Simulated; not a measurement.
# Formation energy and levels of the hydrogen on a lattice site H_F in MgF2 (P4_2/mnm)

Wanted: the transition levels of a hydrogen on a lattice site in MgF2 (P4_2/mnm), from a cell of 72 host atoms with 1 F taken out and 1 H put in.

Program: an electronic-structure code. Level of theory: place-levels on PBEsol runs: charge-transition levels and formation energies with image-charge correction and potential alignment at the atomic sites; PAW set soft_1. Results are calculated unless marked as measured.

### 1. The starting structure

The cell holds 72 atoms: 24 Mg, 47 F and 1 H. Its edges and angles: a = 9.279 Å, b = 9.279 Å, c = 9.191 Å, α = 90.0°, β = 90.0°, γ = 90.0°. It derives from MgF2 (space group P4_2/mnm). Nearest the centre at fractional (0.402, 0.598, 0.500): H28 at 0.00 Å, Mg25 at 1.99 Å, Mg62 at 2.00 Å, Mg68 at 2.00 Å, F48 at 2.58 Å, F29 at 2.82 Å, F15 at 2.82 Å, F35 at 2.82 Å.

Known beforehand: the electronic dielectric constant, (2.03, 2.03, 2.06), and the static one, (5.73, 5.73, 4.84), from a response run on this crystal (DFPT, PBEsol) at that run's own cell.

The cell's shortest repeat is 9.2 Å.

### 2. Charge states

Levels follow from differences of total energies between charge states, each relaxed by itself.

Each atom starts 0.05 Å or so off its site in a random direction: a symmetric start keeps its symmetry, and would miss off-centre moves and Jahn–Teller distortions. Forces are taken at one point at (¼, ¼, ¼). The cell holds 1 electron more than the neutral one, with a uniform background that keeps it neutral on the whole. The electron count is odd, so at least one spin is unpaired; this run locks the moment at 1 μB.

The sampling was tested on the host first: at the k-points planned (1x1x1 shifted 0.25 0.25 0.25) its energy lies 0.000 eV an atom from the dense-mesh value, under the bound of 0.02 eV set for this test; that bounds the host's error, not the defect's.

One of the inputs; charge, spin and start change from state to state.

qm1_M1.relax/input.yaml reads:

```yaml
crystal:
  lattice:
    - [9.27873723, 0.0, 0.0]
    - [0.0, 9.27873723, 0.0]
    - [0.0, 0.0, 9.19092355]
  atoms:
    - { symbol: Mg, position: [0.25, 0.25, 0.16666667] }
    - { symbol: Mg, position: [0.0, 0.0, 0.0] }
[... 4 atom lines left out ...]
    - { symbol: Mg, position: [0.25, 0.25, 0.5] }
[... 1 atom line left out ...]
    - { symbol: F, position: [0.34826869, 0.34826869, 0.33333333] }
[... 2 atom lines left out ...]
    - { symbol: F, position: [0.09826869, 0.40173131, 0.5] }
[... 2 atom lines left out ...]
    - { symbol: F, position: [0.34826869, 0.34826869, 0.66666667] }
[... 3 atom lines left out ...]
    - { symbol: Mg, position: [0.25, 0.75, 0.16666667] }
[... 2 atom lines left out ...]
    - { symbol: F, position: [0.40173131, 0.59826869, 0.16666667] }
[... 2 atom lines left out ...]
    - { symbol: Mg, position: [0.25, 0.75, 0.5] }
[... 1 atom line left out ...]
    - { symbol: F, position: [0.34826869, 0.84826869, 0.33333333] }
    - { symbol: H, position: [0.40173131, 0.59826869, 0.5] }
    - { symbol: F, position: [0.15173131, 0.65173131, 0.33333333] }
[... 3 atom lines left out ...]
    - { symbol: F, position: [0.34826869, 0.84826869, 0.66666667] }
    - { symbol: F, position: [0.40173131, 0.59826869, 0.83333333] }
    - { symbol: F, position: [0.15173131, 0.65173131, 0.66666667] }
[... 12 atom lines left out ...]
    - { symbol: F, position: [0.59826869, 0.40173131, 0.5] }
[... 12 atom lines left out ...]
    - { symbol: Mg, position: [0.75, 0.75, 0.5] }
    - { symbol: Mg, position: [0.5, 0.5, 0.33333333] }
[... 2 atom lines left out ...]
    - { symbol: F, position: [0.65173131, 0.65173131, 0.33333333] }
    - { symbol: F, position: [0.59826869, 0.90173131, 0.5] }
[... 1 atom line left out ...]
    - { symbol: Mg, position: [0.5, 0.5, 0.66666667] }
[... 2 atom lines left out ...]
    - { symbol: F, position: [0.65173131, 0.65173131, 0.66666667] }
    - { symbol: F, position: [0.59826869, 0.90173131, 0.83333333] }
  host:
    repeats: [2, 2, 3]
    atoms:
      - { symbol: Mg, position: [0.5, 0.5, 0.5] }
      - { symbol: Mg, position: [0.0, 0.0, 0.0] }
      - { symbol: F, position: [0.69653738, 0.69653738, 0.0] }
      - { symbol: F, position: [0.80346262, 0.19653738, 0.5] }
      - { symbol: F, position: [0.30346262, 0.30346262, 0.0] }
      - { symbol: F, position: [0.19653738, 0.80346262, 0.5] }
total_charge: -1
basis:
  ecutwfc: 420
  xc_grid: 2
hamiltonian:
  xc: pbesol
  pseudopotentials: { kind: paw, paw: { folder: soft_1 }, xc_functional: pbe }
kpoints:
  mp_grid: { grid: [1, 1, 1], shift: [0.25, 0.25, 0.25] }
magnetization:
  spin_polarized: true
  initial_magnetization: 1
  spin_locking: { lock_magnetization: hard }
scf:
  occupations: { method: fixed }
  max_iter: 60
output:
  forces: true
  charged_corrections:
    epsilon: [2.03, 2.03, 2.06]
    static_epsilon: [5.73, 5.73, 4.84]
    defect_position: [0.401731, 0.598269, 0.5]
relax:
  f_tol: 0.02
  max_steps: 80
  random_displacement: { amplitude: 0.05, seed: 6460 }
checkpoint:
  write: "../qm1_M1.relax.run"
  compress: false
  write_wavefunctions: true
  write_every: 100000
```

Run with:

```bash
$ dft run input.yaml --threads 4 --pin off --max-ram 7536MiB --backend cpu --events-out ev --progress --plain --runs-dir out
```

Defect states can disperse in a cell of this size, so the energy is taken again at a 2×2×2 shifted mesh, on the relaxed structure.

The run of this state that the levels use, under PBEsol:

qm1_M1.point/input.yaml reads:

```yaml
crystal:
  checkpoint: "../qm1_M1.relax.run"
  host: checkpoint
total_charge: -1
basis:
  ecutwfc: 420
  xc_grid: 2
hamiltonian:
  xc: pbesol
  pseudopotentials: { kind: paw, paw: { folder: soft_1 }, xc_functional: pbe }
kpoints:
  mp_grid: { grid: [2, 2, 2], shift: [0.5, 0.5, 0.5] }
magnetization:
  spin_polarized: true
  initial_magnetization: 1
  spin_locking: { lock_magnetization: hard }
scf:
  occupations: { method: fermi_dirac, width: 0.01 }
  max_iter: 60
output:
  forces: true
  eigenvalues: true
  charged_corrections:
    epsilon: [2.03, 2.03, 2.06]
    static_epsilon: [5.73, 5.73, 4.84]
    defect_position: [0.401731, 0.598269, 0.5]
  eigenstates: { localisation: true }
  populations: true
  efg: {}
  band_densities: [{ bands: [v1, v1] }, { bands: [c1, c1] }]
  write_density: true
  write_potential: true
  volumetric_format: npy
  elf: true
checkpoint:
  read: "../qm1_M1.relax.run"
  write: "../qm1_M1.point.run"
  compress: false
  write_wavefunctions: false
  write_every: 100000
```

Relaxations under PBEsol at one point at (¼, ¼, ¼); times on 4 threads of Arm Neoverse N1, shared host:

```tsv
charge	moment (μB)	occupations	outcome	steps	largest displacement against the far atoms (Å)	time
−1	1	fixed	converged	4	0.03	2.9 min
0	0	fixed	converged	5	0.02	98 s
+1	1	fixed	converged	9	0.90	7 min
```

Single points under PBEsol at a 2×2×2 shifted mesh; times on 4 threads of Arm Neoverse N1, shared host:

```tsv
charge	moment (μB)	occupations	outcome	time
−1	1	fermi-dirac	converged	5.5 min
0	0	fermi-dirac	converged	2.1 min
+1	1	fermi-dirac	converged	4.5 min
```

Distances (Å) from H28 to the nearest atoms after relaxation with PBEsol:

```tsv
charge	moment (μB)	1.	2.	3.	4.	5.	6.
−1	1	Mg 1.97	Mg 1.97	Mg 1.97	F 2.56	F 2.81	F 2.81
0	0	Mg 1.98	Mg 1.98	Mg 1.98	F 2.56	F 2.81	F 2.81
+1	1	F 2.28	F 2.28	Mg 2.33	F 2.40	F 2.40	Mg 2.44
```

### 3. Levels against the band edges, PBEsol

A charged cell interacts with its images and the background, and its potential has another zero than the host's. place-levels removes the first by a point-charge model, screened by the static dielectric constant since the ions have relaxed around the charge, and the second by comparing potentials at atoms far from the defect.

The host is a run of the defect-free crystal in the same cutoffs, grids and k-points, so that basis and sampling errors cancel in part in the differences. Its band edges come from a run of the primitive cell that searches the zone for them. The host is run in a cell of 18 atoms on a matching mesh. Chemical potentials are energies per atom of F (F2 molecule) and H (H2 molecule), run with the same functional and cutoff.

levels.point.yaml reads:

```yaml
host:
  run: host.point.run
  levels_from: { run: edges.point.run }
states: [qm1_M1.point.run, q0.point.run, qp1_M1.point.run]
geometry_from:
  qm1_M1.point.run: qm1_M1.relax.run
  q0.point.run: q0.relax.run
  qp1_M1.point.run: qp1_M1.relax.run
  host.point.run: host.relax.run
chemical_potentials:
  F:
    energy: -797.650638
    dataset: "<sha256 of the dataset>"
  H:
    energy: -15.609228
    dataset: "<sha256 of the dataset>"
epsilon: [2.03, 2.03, 2.06]
static_epsilon: [5.73, 5.73, 4.84]
vertical:
  - { from: qm1_M1.point.run, to: qm1_M1.point_neutral.run }
  - { from: qp1_M1.point.run, to: qp1_M1.point_neutral.run }
```

Run with:

```bash
$ dft place-levels levels.point.yaml -- --threads 4 --pin off --max-ram 7536MiB
```

Numbers of over 12 decimals in the logs are rounded to 6 here.

Log:

```text
[... repeated set-up lines and file paths are left out, and long positions are rounded to six places ...]
(+1/0) 1.389 eV above the valence edge, 5.498 eV under the conduction edge
(0/-1) 6.934 eV above the valence edge (+7.775 eV without the band-filling correction), in the conduction band
formation energy of charge +1: +3.687 eV with the Fermi level at the valence edge
formation energy of charge 0: +5.075 eV with the Fermi level at the valence edge
formation energy of charge -1: +12.010 eV with the Fermi level at the valence edge
vertical -1 to 0: no energy, since no alignment is typed
  the change from vertical[0].from (qm1_M1.point.run) to vertical[0].to (qm1_M1.point_neutral.run): by its potential at epsilon [2.03, 2.03, 2.06] it stands at 0.913 0.086 0.000, with an rms radius of about 5.9 Å (3.4 3.4 3.4 Å across the planes of the cell's [...]
vertical +1 to 0: no energy, since no alignment is typed
  the change from vertical[1].from (qp1_M1.point.run) to vertical[1].to (qp1_M1.point_neutral.run): by its potential at epsilon [2.03, 2.03, 2.06] it stands at 0.351 0.554 0.500, with an rms radius of about 1.4 Å (0.8 0.8 0.8 Å across the planes of the cell's [...]
  edges by pbesol of host.levels_from (edges.point.run), its mesh sampled to repeats of 27.57 Å (the valence edge +0.099 eV and the conduction edge -0.585 eV from those of the host's own run), gap 6.887 eV; the host is sampled to repeats of 26.12 Å
  the defect's cells are sampled to repeats of 26.12 Å, like sampling
  charge +1: -83647.2492 eV with its correction of +0.314 eV, at epsilon [5.73, 5.73, 4.84], aligned at sites: -0.0929 eV, mean over 39 atomic sites at or beyond 4.60 Å from the defect at [0.4017, 0.5983, 0.5000], with +0.000000 for the charge's moments and [...]
  charge 0: +0.000 eV for its dipole among its images, +0.000 omitted
  charge -1: -83633.6748 eV with its correction of +0.345 eV, at epsilon [5.73, 5.73, 4.84], aligned at sites: +0.0620 eV, mean over 39 atomic sites at or beyond 4.60 Å from the defect at [0.4017, 0.5983, 0.5000], with +0.000462 for the charge's moments and [...]
  of states[2] (qp1_M1.point.run): its displacements don't fall off away from the defect: farther atoms stand 0.043 Å off the host's places. [...]
  of states[0] (qm1_M1.point.run): it parts from the run at its places by a charge that spreads by about 3.4 Å along one vector (1.6 Å or more is wide), by its potential at epsilon [2.03, 2.03, 2.06], taken for that of held ions (one typed too small widens [...]
  of vertical[0].from (qm1_M1.point.run): it parts from the run at its places by a charge that spreads by about 3.4 Å along one vector (1.6 Å or more is wide), by its potential at epsilon [2.03, 2.03, 2.06], taken for that of held ions (one typed too small [...]
  of vertical[1].from (qp1_M1.point.run): its displacements don't fall off away from the defect: farther atoms stand 0.043 Å off the host's places. [...]
  of vertical[1].to (qp1_M1.point_neutral.run): its displacements don't fall off away from the defect: farther atoms stand 0.043 Å off the host's places. [...]
```

Run time: 0.56 s. Hardware: 4 threads of Arm Neoverse N1, shared host.

Under PBEsol the gap is 6.89 eV, (+1/0) 1.39, (0/−1) 6.93 (outside the gap) (with band filling) eV.

Levels between the charges placed, in eV above the valence top:

```tsv
	gap (eV)	(+1/0)	(0/−1)
PBEsol	6.89	1.39	6.93
```

Corrections by state:

```tsv
charge	moment (μB)	image terms and alignment (eV)	band filling (eV)	ε used	over the lowest of its charge, as the program ranks them, band filling apart (eV)
+1	1.0	0.314	-	principal values (4.84, 5.73, 5.73)	0.000
0	0.0	0.000	-	-	0.000
−1	1.0	0.345	-0.841	principal values (4.84, 5.73, 5.73)	0.000
```

The charged structures listed were also run neutral, and place-levels reads from each pair, by the potential or the spins, how wide the charge is by which they differ; that can be the carrier of either run.

```tsv
charge	rms radius (Å)	spread where it is widest against the cell (Å)	wide from (Å)	reading
+1	1.4	0.83	1.61	narrow
−1	5.9	3.41	1.59	wide
```

The neutral runs of these pairs need not share the spin of the lowest neutral state, and very wide values only mean spread over the cell.

From the program's caveats on the states, each cut to its opening words:

- charge +1 (1 μB): its displacements don't fall off away from the defect: farther atoms stand 0.043 Å off the host's places
- charge +1 (1 μB): flagged: stability check not made
- charge −1 (1 μB): it parts from the run at its places by a charge that spreads by about 3.4 Å along one vector (1.6 Å or more is wide), by its potential at epsilon [2.03, 2.03, [...]
- charge −1 (1 μB): a band-filling correction moves a carrier to the host's band edge, which changes its energy by -0.841 eV
- charge −1 (1 μB): its alignment with the host at atomic sites is doubtful: the mean over the far sites moves by -0.0749 eV from their farther parts to their nearer, more than [...]

The host's formation energy from the elements is -3.531 eV per atom; it sets how far the chemical potentials can move.

Limit set by the element alone; other compounds of these elements are not counted. Chemical potentials from the elements' reference states: F 0.00 eV, Mg -10.59 eV, H 0.00 eV. Formation energy by charge state (F-rich; gap 6.89 eV):

```tsv
charge	at valence top (eV)	at conduction bottom (eV)	correction included (eV)
+1	3.69	10.57	0.31
0	5.08	5.08	0.00
−1	12.01	5.12	-0.50
```

Fermi level (eV), lowest formation energy (eV) and a bar from the least value:
```
     0.00       3.69 
     0.63       4.31 ##############
     1.25       4.94 ###########################
     1.88       5.08 ##############################
     2.50       5.08 ##############################
     3.13       5.08 ##############################
     3.76       5.08 ##############################
     4.38       5.08 ##############################
     5.01       5.08 ##############################
     5.64       5.08 ##############################
     6.26       5.08 ##############################
     6.89       5.08 ##############################
```

Limit set by the element alone; other compounds of these elements are not counted. Chemical potentials from the elements' reference states: Mg 0.00 eV, F -5.30 eV, H 0.00 eV. Formation energy by charge state (Mg-rich; gap 6.89 eV):

```tsv
charge	at valence top (eV)	at conduction bottom (eV)	correction included (eV)
+1	-1.61	5.28	0.31
0	-0.22	-0.22	0.00
−1	6.71	-0.17	-0.50
```

(Fermi level (eV), lowest formation energy (eV)): (0.00, -1.61), (0.63, -0.98), (1.25, -0.36), (1.88, -0.22), (2.50, -0.22), (3.13, -0.22), (3.76, -0.22), (4.38, -0.22), (5.01, -0.22), (5.64, -0.22), (6.26, -0.22), (6.89, -0.22)

### 4. The same at the relaxations' own k-points

The relaxations' own energies give the levels at their sampling, for comparison.

levels.relax_mesh.yaml reads:

```yaml
host:
  run: host.relax.run
  levels_from: { run: edges.relax.run }
states: [qm1_M1.relax.run, q0.relax.run, qp1_M1.relax.run]
chemical_potentials:
  F:
    energy: -797.650638
    dataset: "<sha256 of the dataset>"
  H:
    energy: -15.609228
    dataset: "<sha256 of the dataset>"
```

Run with:

```bash
$ dft place-levels levels.relax_mesh.yaml -- --threads 4 --pin off --max-ram 7536MiB
```

Log:

```text
(+1/0) 1.389 eV above the valence edge, 5.499 eV under the conduction edge
[...]
formation energy of charge +1: +3.687 eV with the Fermi level at the valence edge
formation energy of charge 0: +5.075 eV with the Fermi level at the valence edge
formation energy of charge -1: +12.010 eV with the Fermi level at the valence edge
  edges by pbesol of host.levels_from (edges.relax.run), its mesh sampled to repeats of 27.57 Å (the valence edge +0.099 eV and the conduction edge -0.585 eV from those of the host's own run), gap 6.887 eV; the host is sampled to repeats of 13.06 Å
[... the lines on each state left out ...]
```

Wall time 0.2 s (4 threads).

Levels between neighbouring charges, in eV above the valence top:

```tsv
	gap (eV)	(+1/0)	(0/−1)
one point at (¼, ¼, ¼)	6.89	1.39	6.93
a 2×2×2 shifted mesh	6.89	1.39	6.93
```

Going from one point at (¼, ¼, ¼) to a 2×2×2 shifted mesh moves the levels that carry no band-filling term by up to 0.00 eV and formation energies against the elements by up to 0.00 eV; band-filling terms, which differ between samplings, are in these energies.

### 5. Levels against the band edges, r2SCAN

r2SCAN on the same structure is run to see how far the result rests on the functional, though not on the errors that semilocal functionals share; the sampling changes too, to one point at (¼, ¼, ¼), so differences hold both changes.

qm1_M1.r2scan/input.yaml, as its differences from qm1_M1.point/input.yaml of step 2:

```diff
@@ -5,9 +5,9 @@
 basis:
-  ecutwfc: 420
+  ecutwfc: 500
   xc_grid: 2
 hamiltonian:
-  xc: pbesol
-  pseudopotentials: { kind: paw, paw: { folder: soft_1 }, xc_functional: pbe }
+  xc: r2scan
+  pseudopotentials: { kind: paw, paw: { folder: soft_1 } }
 kpoints:
-  mp_grid: { grid: [2, 2, 2], shift: [0.5, 0.5, 0.5] }
+  mp_grid: { grid: [1, 1, 1], shift: [0.25, 0.25, 0.25] }
 magnetization:
@@ -35,4 +35,3 @@
 checkpoint:
-  read: "../qm1_M1.relax.run"
-  write: "../qm1_M1.point.run"
+  write: "../qm1_M1.r2scan.run"
   compress: false
```

Elapsed: 3.6 min, on 4 threads; peak memory 3.7 GiB.

levels.r2scan.yaml reads:

```yaml
host:
  run: host.r2scan.run
states: [qm1_M1.r2scan.run, q0.r2scan.run, qp1_M1.r2scan.run]
geometry_from:
  qm1_M1.r2scan.run: qm1_M1.relax.run
  q0.r2scan.run: q0.relax.run
  qp1_M1.r2scan.run: qp1_M1.relax.run
  host.r2scan.run: host.relax.run
chemical_potentials:
  F:
    energy: -806.862156
    dataset: "<sha256 of the dataset>"
  H:
    energy: -15.945394
    dataset: "<sha256 of the dataset>"
```

Run with:

```bash
$ dft place-levels levels.r2scan.yaml -- --threads 4 --pin off --max-ram 7536MiB
```

Log:

```text
(+1/0) 1.765 eV above the valence edge, 6.220 eV under the conduction edge
[...]
formation energy of charge +1: +3.670 eV with the Fermi level at the valence edge
formation energy of charge 0: +5.434 eV with the Fermi level at the valence edge
formation energy of charge -1: +13.461 eV with the Fermi level at the valence edge
  edges by r2scan, gap 7.984 eV; the host is sampled to repeats of 13.06 Å
[... the lines on each state left out ...]
```

Wall time 0.32 s (4 threads).

Under r2SCAN the gap is 7.98 eV, (+1/0) 1.76, (0/−1) 8.03 (outside the gap) (with band filling) eV.

### 6. The ladder

Levels between neighbouring charges, in eV above each run's own valence top:

```tsv
	gap (eV)	(+1/0)	(0/−1)	CPU time a state at this stage (restarts are quicker than cold starts)
PBEsol, 2×2×2 shifted mesh	6.89	1.39	6.93	16 min
r2SCAN on PBEsol structures, (¼, ¼, ¼)	7.98	1.76	8.03	11 min
```

### 7. Results

```yaml
gap_of_the_host: 6.89 eV (PBEsol)
level_plus_1_over_0: 1.39 eV above the valence top
level_0_minus_1: 6.93 eV above the valence top, past the conduction bottom (7.78 eV above the valence top without the band-filling term)
lowest_of_the_charges_placed_just_above_the_valence_top_0p02_ev: +1
lowest_of_the_charges_placed_just_below_the_conduction_bottom_0p02_ev: 0
lowest_formation_energy_at_mid_gap_of_the_charges_run_f_rich: 5.08 eV
lowest_formation_energy_at_mid_gap_of_the_charges_run_mg_rich: -0.22 eV
```

In words: Of the charges placed (−1, 0 and +1), the lowest changes at 1.39 eV (+1/0) above the valence top, in a gap of 6.89 eV. Charges above +1 were not placed, so these runs say nothing of levels that involve them. States placed: +1 at 1 μB; 0 at 0 μB; −1 at 1 μB. Other spin states or structures, where not listed, weren't placed. The program finds carriers beyond a band edge of the host and adds a band-filling term at charge −1 (-0.84 eV); steps to such a charge show no bound level, and a defect level inside a band would be read the same way. At charge +1 the atom put in ends up to 0.9 Å from its starting place, so the name tells the start alone and the levels can join different sites. H is taken at its element; compounds, which aren't counted here, bound the chemical potentials and would shift these formation energies. The lowest formation energy (Mg-rich) is negative across the gap, so the defect would form by itself: these chemical potentials lie beyond what competing compounds allow, or the host is unstable against it. Going from one point at (¼, ¼, ¼) to a 2×2×2 shifted mesh moves the levels that carry no band-filling term by up to 0.00 eV and formation energies against the elements by up to 0.00 eV; band-filling terms, which differ between samplings, are in these energies. The program doubts the alignment of potentials for at least one state, a sign that the cell is small. Limits: PBEsol makes the gap too small and tends to spread out bound carriers; where a gas molecule sets a chemical potential or the host's formation energy, its binding is uncorrected.

[Logs are printed without paths, hosts, clocks, repeated set-up lines and the standing remarks that a program may print on its own settings, such as how far it seeks lower states.]

[Hosts, paths, dates, database ids (printed as entryN), source tags and the programs' standing remarks are cut or masked in the printed files.]

[Where a table of states has a column of steps, it counts the stored structures, which are thinned; the runs took as many ionic steps or more.]

[A defect's name tells the site on which it was built; relaxed atoms can leave that site.]

[For some hosts the program warned that the k-mesh of the response run may be too coarse for force constants and the static dielectric constant; such warnings are not shown here.]
